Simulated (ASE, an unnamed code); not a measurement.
## HgO(110) slab with OH (50 atoms): geometry optimisation

Aim: bring HgO(110) slab with OH (50 atoms) to a nearby minimum of the energy and see what moves.

Main program and level: unnamed code; Kohn-Sham DFT, PBE+D4, PAW (set soft_2, large core), plane waves.

## Step 1: The structure

The cell holds 50 atoms: 24 Hg, 25 O and 1 H. Its edges and angles: a = 7.044 Å, b = 8.614 Å, c = 30.483 Å, α = 90.0°, β = 90.0°, γ = 90.0°. It derives from HgO (Pnma, COD entry). Pnma (COD entry) HgO (cell 6.613, 5.521, 3.522, 90, 90, 90), (110) slab of 3 repeat layers, 2 x 1 surface cells, 16 Å of vacuum; atoms within 3.5 Å of the bottom held; 1 OH on top sites; displaced by a Gaussian of 0.03 Å. Regions: slab, 48 atoms (24 Hg and 24 O); OH adsorbates, 2 atoms (1 O and 1 H). Vacuum lies along c.

Before any run, some limits are plain. The electron count is odd and the run has no spin polarisation. Spin–orbit coupling is left out, which matters for the levels of the heavy elements.

## Step 2: Single point at the start

The forces at the start show how far the geometry lies from a minimum of this functional.

Input file input.yaml:

```yaml
crystal:
  lattice:
    - [7.0438, 0.0, 0.0]
    - [0.0, 8.6145, 0.0]
    - [0.0, 0.0, 30.483]
  atoms:
    - { symbol: Hg, position: [0.37717, 0.03421, 0.29763] }
    - { symbol: Hg, position: [0.12804, 0.66391, 0.26678] }
    - { symbol: Hg, position: [0.1241, 0.37745, 0.33715] }
    - { symbol: Hg, position: [0.37217, 0.74162, 0.36826] }
    [... 40 atom lines left out ...]
    - { symbol: O, position: [0.71188, 0.70776, 0.61269] }
    - { symbol: O, position: [0.95489, 0.04614, 0.64885] }
    - { symbol: O, position: [0.7958, 0.33716, 0.58117] }
    - { symbol: O, position: [0.54806, 0.0058, 0.54055] }
    - { symbol: O, position: [0.88299, 0.56475, 0.71109] }
    - { symbol: H, position: [0.94823, 0.55808, 0.73627] }
kpoints:
  mp_grid: { grid: [2, 2, 1] }
hamiltonian:
  xc: pbe
  dispersion: d4
  pseudopotentials: { kind: paw, core: large }
scf:
  occupations: { method: gaussian, width: 0.025 }
output:
  forces: true
```

Started as:

```bash
$ dft run input.yaml --threads 4 --pin off --max-ram 8192MiB --backend cpu --events-out ev --progress --plain --runs-dir out
```

Elapsed: 54 s, on 4 threads of Arm Neoverse V2, shared host; peak memory 6.4 GiB.

The program notes that potentials were chosen by core size and it cut back its work space to fit the memory limit.

Numbers from this run:

```yaml
free_energy: -278365.8508 eV
free_energy_per_atom: -5567.3170 eV/atom
scf_cycles: 19
r_m_s_force_component: 0.8065 eV/Å
longest_force: 4.546 eV/Å
fermi_energy: 0.06669 eV
```

The r.m.s. force component of 0.81 eV/Å sets the starting point.

Length of the force by element:

```
element  coordination  atoms  mean length of the force (eV/Å)  spread  least  most
      H           all      1                             4.55       0   4.55  4.55
     Hg           all     24                             1.03   0.726  0.182  3.72
      O           all     25                            0.960   0.788  0.114  4.00
```

## Step 3: Relaxation

With the cell held, the atoms are moved downhill towards a nearby minimum.

Changes to input.yaml since step 2:

```diff
@@ -17 +17,6 @@
   forces: true
+relax:
+  f_tol: 0.05
+  max_steps: 64
+  constraints:
+    - { sites: [0, 1, 2, 3, 4, 5, 6, 7, 24, 25, 26, 27, 28, 29, 30, 31], fix: xyz }
```

Run time: 13 min. Hardware: 4 threads; peak memory 6.5 GiB; 51 min of CPU time.

Relaxation path (22 of 25):

```
step  energy less that of the first step (eV)  largest force component, free atoms (eV/Å)
   1                                   0.0000                          3.3593
   2                                  -1.5022                          0.6847
   3                                  -2.1264                          1.7744
   4                                  -2.5956                          2.1492
   6                                  -3.1216                          1.5091
   7                                  -3.2287                          0.6196
   8                                  -3.3077                          0.2618
   9                                  -3.3634                          0.2488
  10                                  -3.4106                          0.5674
  11                                  -3.4443                          1.3562
  12                                  -3.4653                          1.9503
  14                                  -3.6509                          0.4035
  15                                  -3.7279                          0.5787
  16                                  -3.7873                          1.0108
  17                                  -3.8554                          0.8846
  18                                  -3.9148                          0.8909
  19                                  -3.9734                          0.9870
  20                                  -4.0069                          1.2817
  22                                  -4.0604                          0.1688
  23                                  -4.0670                          0.0624
  24                                  -4.0701                          0.0565
  25                                  -4.0715                          0.0353
```

The atoms that moved most (Å):

```
atom      dx      dy      dz  length
 O49   2.022  -0.859  -0.717   2.310
 H50   1.584  -0.652  -0.521   1.791
 O45  -0.022   0.021   0.996   0.997
Hg19  -0.078  -0.484   0.863   0.993
 O46  -0.830   0.473  -0.062   0.958
 O23   0.202   0.322   0.628   0.734
Hg44   0.436   0.163   0.538   0.712
Hg41  -0.285   0.066   0.626   0.691
```

The relaxation changed the energy by -81.4 meV/atom, and atoms moved by 0.56 Å r.m.s., 2.3 Å at most.

## Step 4: Distances and neighbours after relaxation

Normalised to the volume that the atoms fill. g(r), total and by pair (bins of 0.2 Å):

```
r (Å)  total   O-O  O-Hg    O-H  Hg-Hg  Hg-H   H-H
 0.90   0.32  0.00  0.00  16.15   0.00  0.00  0.00
 1.10   0.00  0.00  0.00   0.00   0.00  0.00  0.00
 1.30   0.00  0.00  0.00   0.00   0.00  0.00  0.00
 1.50   0.00  0.00  0.00   0.00   0.00  0.00  0.00
 1.70   0.00  0.00  0.00   0.00   0.00  0.00  0.00
 1.90   0.16  0.00  0.33   0.00   0.00  0.00  0.00
 2.10   3.13  0.00  6.50   0.00   0.00  0.00  0.00
 2.30   0.24  0.00  0.49   0.00   0.00  0.00  0.00
 2.50   0.09  0.00  0.10   0.00   0.00  2.51  0.00
 2.70   0.82  0.00  1.72   0.00   0.00  0.00  0.00
 2.90   1.76  0.43  3.45   0.00   0.00  0.00  0.00
 3.10   0.45  0.37  0.61   0.00   0.26  0.00  0.00
 3.30   1.09  1.89  0.24   0.00   2.08  1.54  0.00
 3.50   2.00  4.29  0.21   0.00   3.56  0.00  0.00
 3.70   1.75  2.54  0.14   0.00   4.48  1.16  0.00
 3.90   0.69  0.72  0.17   2.08   1.69  0.00  0.00
 4.10   1.26  1.83  1.48   0.00   0.41  0.00  0.00
 4.30   0.72  0.53  1.05   0.84   0.28  0.00  0.00
 4.50   0.77  0.85  1.07   0.79   0.13  0.00  0.00
 4.70   0.36  0.06  0.44   1.41   0.42  0.70  0.00
 4.90   0.99  0.10  1.38   0.66   1.23  0.65  0.00
 5.10   1.04  0.14  2.00   0.00   0.21  0.00  0.00
 5.30   0.72  0.57  1.09   0.00   0.23  0.00  0.00
 5.50   0.73  0.69  1.04   0.00   0.13  1.60  0.00
 5.70   0.79  1.25  0.49   0.00   1.02  0.49  0.00
 5.90   0.97  0.67  1.06   0.87   1.15  0.47  0.00
 6.10   1.67  1.71  1.65   0.41   1.89  0.42  0.00
 6.30   1.05  0.91  0.95   0.40   1.49  0.81  0.00
```

## Step 5: Single point at the relaxed geometry

One more single point at the end of the walk gives the fuller output and checks the residual forces.

Input file input.yaml:

```yaml
crystal:
  lattice:
    - [7.0438, 0.0, 0.0]
    - [0.0, 8.6145, 0.0]
    - [0.0, 0.0, 30.483]
  atoms:
    - { symbol: Hg, position: [0.37717, 0.03421, 0.29763] }
    - { symbol: Hg, position: [0.12804, 0.66391, 0.26678] }
    - { symbol: Hg, position: [0.1241, 0.37745, 0.33715] }
    - { symbol: Hg, position: [0.37217, 0.74162, 0.36826] }
    [... 40 atom lines left out ...]
    - { symbol: O, position: [0.70873, 0.71022, 0.64538] }
    - { symbol: O, position: [0.83702, 0.10105, 0.64682] }
    - { symbol: O, position: [0.80806, 0.38077, 0.59156] }
    - { symbol: O, position: [0.52846, 0.02926, 0.54982] }
    - { symbol: O, position: [0.16999, 0.46507, 0.68758] }
    - { symbol: H, position: [0.17317, 0.48239, 0.71919] }
kpoints:
  mp_grid: { grid: [2, 2, 1] }
hamiltonian:
  xc: pbe
  dispersion: d4
  pseudopotentials: { kind: paw, core: large }
scf:
  occupations: { method: gaussian, width: 0.025 }
output:
  forces: true
  populations: true
  dos:
    method: { smearing: { sigma: 0.1 } }
    de: 0.1
    projected:
      site_lists:
        H: [H]
        Hg: [Hg]
        O: [O]
        slab: [0, 1, 2, 3, 4, 5, 6, 7, 8, 9, 10, 11, 12, 13, 14, 15, 16, 17, 18, 19, 20, 21, 22, 23, 24, 25, 26, 27, 28, 29, 30, 31, 32, 33, 34, 35, 36, 37, 38, 39, 40, 41, 42, 43, 44, 45, 46, 47]
        OH_adsorbates: [48, 49]
  eigenvalues: true
  write_density: true
  write_potential: true
  volumetric_format: npy
```

The job ended after 86 s (4 threads; peak memory 6.6 GiB).

The program notes that the exchange-correlation potential is rough where the density is thin.

Numbers from this run:

```
free energy                             : -278369.9223 eV
free energy per atom                    : -5567.3984 eV/atom
SCF cycles                              : 20
r.m.s. force component                  : 0.3097 eV/Å
longest force                           : 1.719 eV/Å
Fermi energy                            : 0.4951 eV
levels partly filled by over 2 per cent : 2
spilling of the projection              : 0.008346
```

Length of the force by element:

```
element  coordination  atoms  mean length of the force (eV/Å)  spread   least    most
      H           all      1                           0.0371       0  0.0371  0.0371
     Hg           all     24                            0.310   0.513  0.0011    1.72
      O           all     25                            0.245   0.413  0.0012    1.49
```

Löwdin charges by element (they lack the spilled electrons, 0.073 e an atom on average):

```
element  coordination  atoms  mean charge (e)  spread  least    most
      H           all      1            0.414       0  0.414   0.414
     Hg           all     24             1.16   0.109  0.804    1.42
      O           all     25           -0.982  0.0709  -1.07  -0.783
```

By region:

```
       region  atoms  mean length of the force (eV/Å)
         slab     48                            0.282
OH adsorbates      2                            0.036
```

States in the cell by windows of 1 eV, zero at the Fermi level; the larger projections on atomic orbitals stand beside the total:

```
from (eV)  to (eV)  total   slab   Hg d   O p  Hg s   O s
      -18      -17   36.4   36.2    1.9   0.2   2.1  32.0
      -17      -16    6.6    6.5    0.2   0.0   0.2   6.1
      -16      -15    2.9    2.9    0.1   0.0   0.1   2.7
      -15       -9    0.0    0.0    0.0   0.0   0.0   0.0
       -9       -8    1.4    0.9    0.6   0.6   0.1   0.0
       -8       -7   25.0   24.5   15.6   8.0   1.0   0.4
       -7       -6   73.7   72.9   59.2  12.0   1.5   0.8
       -6       -5  137.7  136.9  130.2   5.4   1.1   0.8
       -5       -4    8.3    8.0    4.8   1.8   1.4   0.3
       -4       -3   38.4   36.7    9.6  17.3  10.2   0.8
       -3       -2   32.1   30.2    4.7  22.5   3.6   0.4
       -2       -1   40.3   38.5    4.8  32.1   2.1   0.3
       -1        0   31.8   31.1    3.7  26.2   1.1   0.1
        0        1    6.3    5.9    0.6   3.5   1.7   0.1
        1        2    3.6    3.4    0.4   1.5   1.3   0.2
        2        3    9.8    8.6    0.8   3.4   4.0   0.5
        3        4   19.1   14.5    1.1   5.3   7.7   0.5
        4        5   17.5   10.2    0.7   4.1   5.3   0.2
```

Between -20 and -18 eV lie 4 more states.

The levels nearest the highest filled one (over half full), pooled over k-points and spins:

```
level less the highest filled one (eV)  occupation
                               -0.0853           2
                               -0.0766           2
                               -0.0658           2
                               -0.0597           2
                               -0.0254        2.00
                                     0        1.91
                                0.0598       0.089
                                0.0784       0.006
                                 0.167           0
                                 0.209           0
                                 0.215           0
                                 0.248           0
```

Planar average of the electrostatic potential energy along the normal, with the Fermi level as zero, after a running mean with a triangular window 4 Å wide at its base:

```
height (Å)  potential energy (eV)
       0.0                   5.54
       0.8                   5.59
       1.7                   5.64
       2.5                   5.69
       3.5                   5.75
       4.4                   5.80
       5.2                   5.80
       6.1                   5.27
       6.9                   3.35
       7.8                   0.20
       8.6                  -2.45
       9.6                  -3.71
      10.4                  -3.80
      11.3                  -3.76
      12.1                  -3.73
      13.0                  -3.74
      13.8                  -3.81
      14.7                  -3.81
      15.7                  -3.69
      16.5                  -3.48
      17.4                  -3.43
      18.2                  -3.88
      19.1                  -3.82
      19.9                  -2.24
      20.7                   0.87
      21.7                   3.82
      22.6                   4.82
      23.4                   5.07
      24.3                   5.16
      25.1                   5.21
      26.0                   5.26
      26.8                   5.31
      27.8                   5.37
      28.6                   5.43
      29.5                   5.48
      30.3                   5.53
```

Mean Löwdin charges: H +0.41, Hg +1.16, O -0.98 e (they miss 0.83 % of the electrons, so they add up to more than the cell's charge). Within 0.4 eV of the Fermi level the largest share is O p (79 % of the projected weight). The potential slopes across the vacuum by 0.061 eV/Å: the slab bears a dipole, and with periodic images along the normal there is no flat vacuum level to read.

## Step 6: Outcome

```json
{"energy change in the relaxation": "-81.43 meV/atom", "r.m.s. displacement": "0.561 Å", "largest displacement": "2.31 Å", "free energy per atom": "-5567.3984 eV/atom", "r.m.s. force component": "0.3097 eV/Å", "wall time of the 3 DFT runs": "15 min"}
```

In words: Relaxation lowers the energy by 81.4 meV/atom and moves atoms by 0.56 Å r.m.s.; the r.m.s. force component goes from 0.81 to 0.31 eV/Å, held atoms included. From the first step to the last the energy fell by 4.071 eV, and the largest move was 2.31 Å (O49). 2 levels are partly filled, by over 2 % (on the run's k-points): no clear gap opens at this level. Levels of broken or missing bonds inside a gap of the host would look the same.

**Limits.** The slab bears a dipole and has periodic images along its normal, so a spurious field crosses the vacuum. 16 atoms were held in place, and force statistics include the forces on them.

[Logs are printed without paths, hosts, clocks, repeated set-up lines and the standing remarks that a program may print on its own settings, such as how far it seeks lower states.]

[Hosts, paths, dates, database ids (printed as entryN), source tags and the programs' standing remarks are cut or masked in the printed files.]
